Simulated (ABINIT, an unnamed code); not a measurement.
Li3OCl (Pm-3m), treated twice.

```
Li Cl O
1.0
     3.90834    0.00000    0.00000
     0.00000    3.90834    0.00000
     0.00000    0.00000    3.90834
Li Cl O
3 1 1
Direct
  0.00000 0.50000 0.50000
  0.50000 0.00000 0.50000
  0.50000 0.50000 0.00000
  0.00000 0.00000 0.00000
  0.50000 0.50000 0.50000
```

The cell and positions are those that the Materials Project relaxed with its own functionals (PBE, PBE+U or r2SCAN), kept fixed.

The first (ABINIT, G0W0 on PBEsol, norm-conserving files, 4×4×4 mesh, 66 bands, screening to 114.3 eV, Godby-Needs plasmon pole) moved the gap on the mesh from 4.61 eV to 6.71 eV.

Question: What gap does the second give (unnamed code, G0W0 on PBEsol, PAW, 4×4×4 mesh, 66 bands, screening to 114.29 eV, contour deformation)?

6.62 eV, that is −0.09 eV from the first. These two treatments agree here; that need not hold for other pole counts or grids.

In the G0W0 run levels were corrected at 2 k points alone, so a gap called «on the mesh» is the least over those, and an edge elsewhere would be missed.

The 4×4×4 mesh is coarse for this cell (its supercell is 16 Å along the shortest edge). The RPA ε∞ on it, from the PBEsol start, is 3.02; such meshes misread the long-range screening, most where the gap is narrow.

Wall times in the study that this comes from, which may hold more runs than are used here (PBEsol, Li3ClO, 5 atoms), on shared hosts:

| program | run | k-mesh | cutoff | bands | empty bands | screening cutoff | frequencies | hardware | wall time |
| --- | --- | --- | --- | --- | --- | --- | --- | --- | --- |
| unnamed code | G0W0 | 4×4×4 | 420 eV | – | 55 | 114.3 eV | contour deformation | 4 threads of Intel Xeon Platinum 8259CL at 2.50GHz (Skylake/Cascade Lake) | 3.3 s |

Each time is that of one step. Some steps read the files of earlier runs, which need not all be listed here.

[Paths, hosts, dates, memory and timing lines, banners, echoed tables and standing remarks are left out of the program output.]

[Logs are printed without paths, hosts, clocks, repeated set-up lines and the standing remarks that a program may print on its own settings, such as how far it seeks lower states.]

[Runs of the session that timed out or met a known fault of the program may be left out.]

[Hosts, paths, dates, database ids (printed as entryN), source tags and the programs' standing remarks are cut or masked in the printed files.]

[G0W0 gaps are taken among the corrected bands and points alone; a level outside them can change the order at an edge.]

[Where the unnamed code stands beside ABINIT at settings called matched, ABINIT's density can come from a denser mesh and the files from another edition; pairs whose starting gaps differed by over 0.03 eV were left out, so agreement reads better than it is.]
